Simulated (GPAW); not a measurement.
# Monolayer T-HfS2: surface electronic structure, part 3 of 3

Aim: the bands that angle-resolved photoemission would see on monolayer T-HfS2, and the vacuum level. Spin–orbit coupling is left out of the bands unless a step names it.

GPAW 26.7.0; DFT, PBEsol, PAW datasets of GPAW, plane waves, scalar-relativistic.

So far, gap on the k-mesh (eV): step 2 (the crystal that the slab is cut from) 1.13.

### Step 5. Other settings: occupations = "marzari-vanderbilt" and width = 0.01

This step: DFT, PBEsol, PAW datasets of GPAW, plane waves, scalar-relativistic; changed: occupations = "marzari-vanderbilt", width = 0.01 (GPAW 26.7.0).

Some settings are changed to see whether the read-outs move.

run.py

```python
import json
import numpy as np
from ase import Atoms
from ase.parallel import paropen
from gpaw import GPAW, PW, FermiDirac, Mixer, MixerDif, setup_paths

setup_paths.insert(0, '.')
atoms = Atoms(['S', 'Hf', 'S'],
              cell=[[3.639664, 0.0, 0.0], [-1.819832, 3.152042, 0.0], [0.0, 0.0, 17.858806]],
              scaled_positions=[[0.333333, 0.666667, 0.580039], [0.0, 0.0, 0.5], [0.666667, 0.333333, 0.419961]],
              pbc=(True, True, True))
params = dict(mode=PW(420),
              xc='PBEsol',
              kpts={'size': (12, 12, 1), 'gamma': True},
              occupations={'name': 'marzari-vanderbilt', 'width': 0.01},
              nbands=-8,
              maxiter=200,
              txt='gs.txt',
              mixer=Mixer(0.05, 8, 80))
atoms.calc = calc = GPAW(**params)
atoms.get_potential_energy()
ef = calc.get_fermi_level()
nk, ns = len(calc.get_ibz_k_points()), calc.get_number_of_spins()
out = dict(free=atoms.get_potential_energy(force_consistent=True), ef=ef, nel=calc.get_number_of_electrons(), cell=atoms.cell[:], frac=atoms.get_scaled_positions(wrap=False),
           eig=[[calc.get_eigenvalues(k, s) for k in range(nk)] for s in range(ns)], forces=atoms.get_forces(apply_constraint=False))
out['v'] = calc.get_electrostatic_potential().mean(axis=(0, 1))
dos = calc.dos(shift_fermi_level=False)
e = ef + np.arange(-30, 12, 0.05)
out['e'], out['dos'] = e - ef, dos.raw_dos(e, width=0.12)
with paropen('out.json', 'w') as f:
    json.dump(out, f, default=lambda a: a.tolist())
```

Command:

```bash
gpaw-setup -f PBEsol S > setup.log
gpaw-setup -f PBEsol Hf > setup.log
OMP_NUM_THREADS=1 mpirun -n 4 gpaw python run.py > run.log
```

Numbers of over 12 decimals in the logs are rounded to 6 here.

The program printed:

```text
__  _  _
 | _ |_)|_||  |
 |__||  | ||/\| - 26.7.0

units:  Angstrom and eV
cores:  4
OpenMP: True

Versions:

Paths:

Git-hashes:

OMP_NUM_THREADS: 1

Environment variables:
  GPAW_CPUPY:          False
  GPAW_DEBUG:          False
  GPAW_MPI_BACKEND:    cgpaw
  GPAW_MPI_OPTIONS:    None
  GPAW_NO_C_EXTENSION: False
  GPAW_NO_GPU_MPI:     False
  GPAW_TRACE:          False
  GPAW_USE_GPUS:       False

Input parameters:
  mode=PW(ecut=420.0),
  kpts=MonkhorstPack(size=(12, 12, 1), gamma=True),
  maxiter=200,
  mixer=Pulay(name='pulay', nmaxold=8, beta=0.05, weight=80, sigma=0.015, g_ss=None),
  nbands=-8,
  occupations=Occupations(name='marzari-vanderbilt', width=0.01),
  xc=XC(name='PBEsol')

Diagonalizing LCAO Hamiltonian
Converting LCAO to pw mode

        S

       Hf
            S

Atoms  # Å, Bohr magnetons
|   | symbol |         x |        y |         z |    initial magnetic moments |
|---|--------|-----------|----------|-----------|-----------------------------|
| 0 |      S | -0.000002 | 2.101362 | 10.358804 | ( 0.0000,  0.0000,  0.0000) |
| 1 |     Hf |  0.000000 | 0.000000 |  8.929403 | ( 0.0000,  0.0000,  0.0000) |
| 2 |      S |  1.819834 | 1.050680 |  7.500002 | ( 0.0000,  0.0000,  0.0000) |

Unit cell  # Å
| periodic |         x |        y |         z |   lengths |     angles |
|----------|-----------|----------|-----------|-----------|------------|
|      yes |  3.639664 | 0.000000 |  0.000000 |  3.639664 |  90.000000 |
|      yes | -1.819832 | 3.152042 |  0.000000 |  3.639664 |  90.000000 |
|      yes |  0.000000 | 0.000000 | 17.858806 | 17.858806 | 119.999996 |

Number of symmetries: 2
Symmetry operations  # r_c * U_cc + t_c -> r_c
|   | kind |            matrix            |
|---|------|------------------------------|
| 0 |  E   |  1, 0, 0,  0, 1, 0,  0, 0, 1 |
| 1 |  i   | -1, 0, 0,  0,-1, 0,  0, 0,-1 |

BZ-sampling:
  Number of BZ points: 144
  Number of IBZ points: 74

  Monkhorst-Pack size: [12, 12, 1]
  Monkhorst-Pack shift: [0.041667, 0.041667, 0.0]

K-points  # in reciprocal-cell coordinates
|     |                                coordinates |     weight |
|-----|--------------------------------------------|------------|
|   0 | ( -0.00000000,  -0.00000000,   0.00000000) | 0.00694444 |
|   1 | ( -0.00000000,   0.08333333,   0.00000000) | 0.01388889 |
|   2 | ( -0.00000000,   0.16666667,   0.00000000) | 0.01388889 |
|   3 | ( -0.00000000,   0.25000000,   0.00000000) | 0.01388889 |
|   4 | ( -0.00000000,   0.33333333,   0.00000000) | 0.01388889 |
|   5 | ( -0.00000000,   0.41666667,   0.00000000) | 0.01388889 |
|   6 | ( -0.00000000,   0.50000000,   0.00000000) | 0.00694444 |
|   7 | (  0.08333333,  -0.41666667,   0.00000000) | 0.01388889 |
|   8 | (  0.08333333,  -0.33333333,   0.00000000) | 0.01388889 |
|   9 | (  0.08333333,  -0.25000000,   0.00000000) | 0.01388889 |
| ... |                                            |            |
|  73 | (  0.50000000,   0.50000000,   0.00000000) | 0.00694444 |

Plane wave coefficients: 4056
Cutoff: 420.0 eV

Spin-components: 1 (collinear spins)
Bands:           20
Projectors:      16
Spin-degeneracy: 2
Datatype:        complex128

  Storage: CPU
  Wave functions: 92_896_640 bytes (23_224_160 per core)
  Projectors: 106_831_136 bytes (26_707_784 per core)

Parallelization:
  kpt:    4
  domain: 1
  band:   1

Density:
  Valence electrons: 24.0
  Components: 1
  Grid points: [18 18 90]
  Charge: 0.0  # |e|

Potential:
  Grid points: [18 18 90]

species:
  S:
    name:    Sulfur
    Z:       16.0
    valence: 6
    core:    10
    charge:  0.0  # [|e|]
    compensation charges:
      type: gauss
      rc: 0.24  # [Å]
      lmax: 2
    cutoffs:
      filter: 1.77  # [Å]
      core: 1.66  # [Å]
    projectors
    | kind |    occ | energy [eV] | rcut [Å] |
    |------|--------|-------------|----------|
    |   3s |  2.000 |     -17.192 |    0.974 |
    |   3p |  4.000 |      -6.978 |    0.979 |
    |    s |        |      10.020 |    0.974 |
    |    p |        |      20.234 |    0.979 |
    |    d |        |       0.000 |    0.900 |

    Using partial waves for S as LCAO basis

  Hf:
    name:    Hafnium
    Z:       72.0
    valence: 12
    core:    60
    charge:  0.0  # [|e|]
    compensation charges:
      type: gauss
      rc: 0.41  # [Å]
      lmax: 2
    cutoffs:
      filter: 2.36  # [Å]
      core: 4.02  # [Å]
    projectors
    | kind |    occ | energy [eV] | rcut [Å] |
    |------|--------|-------------|----------|
    |   5s |  2.000 |     -66.855 |    1.397 |
    |   6s |  2.000 |      -5.120 |    1.397 |
    |   5p |  6.000 |     -35.615 |    1.307 |
    |   6p |  0.000 |      -1.375 |    1.307 |
    |   5d |  2.000 |      -2.724 |    1.334 |
    |    d |        |      24.487 |    1.334 |

    Using partial waves for Hf as LCAO basis

Reference energy: -431442.773977  # eV

eigensolver:
  PPCG
  Converge bands: occupied
  niter=2

density mixing:
  Pulay-Mixer
  Linear mixing parameters: 0.05
  Old densities: 8
  Fourier metric: weight=80, sigma=0.015

occupation numbers:
  Marzari-Vanderbilt:
    width: 0.0100  # eV

poisson solver:
  ecut: 3360.0  # eV

xc functional:
  name: PBEsol with 2 nearest neighbor stencil

Initialization done in: 1.083 s

convergence criteria:
- Maximum [total energy] change in last 3 cyles: 0.0005 eV / valence electron
- Maximum integral of absolute [dens]ity change: 0.0001 electrons / valence electron
- Maximum integral of absolute [eigenst]ate change: 4e-08 eV^2 / valence electron
maximum number of iterations: 200

SCF iterations
|iter     |     time |      energy | eigst |  dens |
|---------|----------|-------------|-------|-------|
|iter:   1|       0s |  -22.295499 | -0.04 |       |
|iter:   2|       3s |  -22.128286 | -1.57 | -1.03 |
|iter:   3|       5s |  -21.551039 | -1.34 | -1.08 |
|iter:   4|       7s |  -21.517278 | -2.27 | -1.39 |
|iter:   5|       9s |  -21.500180 | -2.13 | -1.48 |
|iter:   6|      11s |  -21.534024 | -2.35 | -1.73 |
|iter:   7|      13s |  -21.502626 | -2.68 | -1.83 |
|iter:   8|      15s |  -21.502256 | -3.80 | -2.63 |
|iter:   9|      17s |  -21.501735c| -4.07 | -2.74 |
|iter:  10|      19s |  -21.501749c| -4.83 | -3.36 |
|iter:  11|      21s |  -21.501738c| -5.48 | -3.47 |
|iter:  12|      23s |  -21.501738c| -6.07 | -4.08c|
|iter:  13|      25s |  -21.501738c| -6.66 | -4.44c|
|iter:  14|      27s |  -21.501738c| -7.01 | -4.57c|
|iter:  15|      30s |  -21.501738c| -7.50c| -5.35c|

Converged in 15 steps
SCF loop duration: 31.038 s (2.069 s/step)
Energy contributions relative to reference atoms: (reference = -431442.773977)

Energy contributions:
  Kinetic:          18.117207
  Coulomb:         -21.037751
  Zero:             -0.337327
  External:          0.000000
  Xc:              -18.243866
  Entropy:           0.000000
  Spinorbit:         0.000000
  ----------------------------
  Free energy:     -21.501738
  Extrapolated:    -21.501738

dipole moment: (-6.619588, -11.465465, -0.000071)  # |e|*Ang

Fermi level: -2.131
Eigenvalues  # (at kpt = [-0.000, -0.000, 0.000])
| band index |      eig [eV] | occ [0-2] |
|------------|---------------|-----------|
|          0 |       -64.414 |     2.000 |
|        ... |               |           |
|          4 |       -15.478 |     2.000 |
|          5 |       -14.028 |     2.000 |
|          6 |        -6.701 |     2.000 |
|          7 |        -5.322 |     2.000 |
|          8 |        -5.322 |     2.000 |
|          9 |        -3.490 |     2.000 |
|         10 |        -2.644 |     2.000 |
|         11 |        -2.644 |     2.000 |
|         12 |        -0.652 |     0.000 |
|         13 |        -0.652 |     0.000 |
|         14 |         0.155 |     0.000 |
|         15 |         2.725 |     0.000 |
|         16 |         3.142 |     0.000 |
|         17 |         3.142 |     0.000 |
|         18 |         3.307 |     0.000 |
|         19 |         3.905 |     0.000 |

Gap: 1.255 eV
Transition (v -> c):
  (s=0, k=0, n=11, [-0.00, -0.00, 0.00]) -> (s=0, k=73, n=12, [0.50, 0.50, 0.00])
Direct/indirect transitions are different
Direct gap: 1.991 eV
Transition at: (s=0, k=0, n=11, [-0.00, -0.00, 0.00])

Forces  # eV/Ang
|        x |        y |        z |
|----------|----------|----------|
|  0.00001 |  0.00002 | -0.00575 |  # S    0
|  0.00000 |  0.00000 |  0.00000 |  # Hf   1
| -0.00001 | -0.00002 |  0.00575 |  # S    2

Force computation time: 0.141  # s
```

Elapsed: 34 s, on 4 MPI ranks of Arm Neoverse V2, shared host; 2.3 min of CPU time.

This step gave:

```
Fermi energy : -2.131 eV
```

The DOS has structure finer than the step of the table below, so its rows give means over 0.5 eV, whole bins alone (the curve runs from -14.0 to 5.56 eV). Peaks (eV: height): -11.44: 8.01, -3.34: 5.12, -2.44: 6.4, -1.24: 3.77, -0.54: 2.98, 2.26: 2.48, 4.06: 5.21.

The DOS by E, zero at the valence-band maximum; means over each step:

```
E (eV)  DOS (states/eV/cell)
 -13.5                     0
 -13.0                 0.123
 -12.5                 0.715
 -12.0                  1.29
 -11.5                  5.19
 -11.0                 0.690
 -10.5                     0
 -10.0                     0
  -9.5                     0
  -9.0                     0
  -8.5                     0
  -8.0                     0
  -7.5                     0
  -7.0                     0
  -6.5                     0
  -6.0                     0
  -5.5                     0
  -5.0                 0.113
  -4.5                  1.07
  -4.0                  1.77
  -3.5                  3.32
  -3.0                  2.28
  -2.5                  4.87
  -2.0                  3.35
  -1.5                  2.24
  -1.0                  2.75
  -0.5                  2.04
   0.0                 0.194
   0.5                3.2e-4
   1.0                 0.105
   1.5                  1.20
   2.0                  1.84
   2.5                  1.57
   3.0                  1.39
   3.5                  2.20
   4.0                  3.59
   4.5                 0.119
   5.0                  1.59
```

Side by side:

```
              quantity  this run  base run  difference
gap on the k-mesh (eV)    1.2549    1.2549     1.2e-12
```

The ionisation potential, upper vacuum level less the lowest empty level (Kohn–Sham affinity) and gap on the k-mesh move by 0.00 eV at most against the base run, and the converged energy is the same to the last digits.

### Step 6. Outcome

```yaml
ionisation_potential: 6.41 eV
electron_affinity_kohn_sham: 5.15 eV
```

**Reading.** The valence top of monolayer T-HfS2 lies 6.41 eV below the vacuum and the lowest empty level 5.15 eV. The gap on the path is indirect, from Γ to M. The scalar-relativistic gap is 0.13 eV wider than in the crystal as given, the usual direction, since the bands that disperse along the stacking narrow in few sheets; relaxation of the sheet may add to it. The structure comes from a computed Materials Project entry, not from a measurement. The in-plane lattice is the parent's, not this functional's own, and band edges are sensitive to such strain. Spin–orbit coupling is left out, which matters for the heavy atoms here. The affinity uses the Kohn–Sham gap, which is too small, so the true affinity is lower and the true ionisation potential usually higher.

[Logs are printed without paths, hosts, clocks, repeated set-up lines and the standing remarks that a program may print on its own settings, such as how far it seeks lower states.]

[Hosts, paths, dates, database ids (printed as entryN), source tags and the programs' standing remarks are cut or masked in the printed files.]

[Maps of the electrostatic potential energy from the unnamed code leave out the sawtooth potential of an applied field or a dipole correction, so their vacuum need not be flat; work functions include it.]
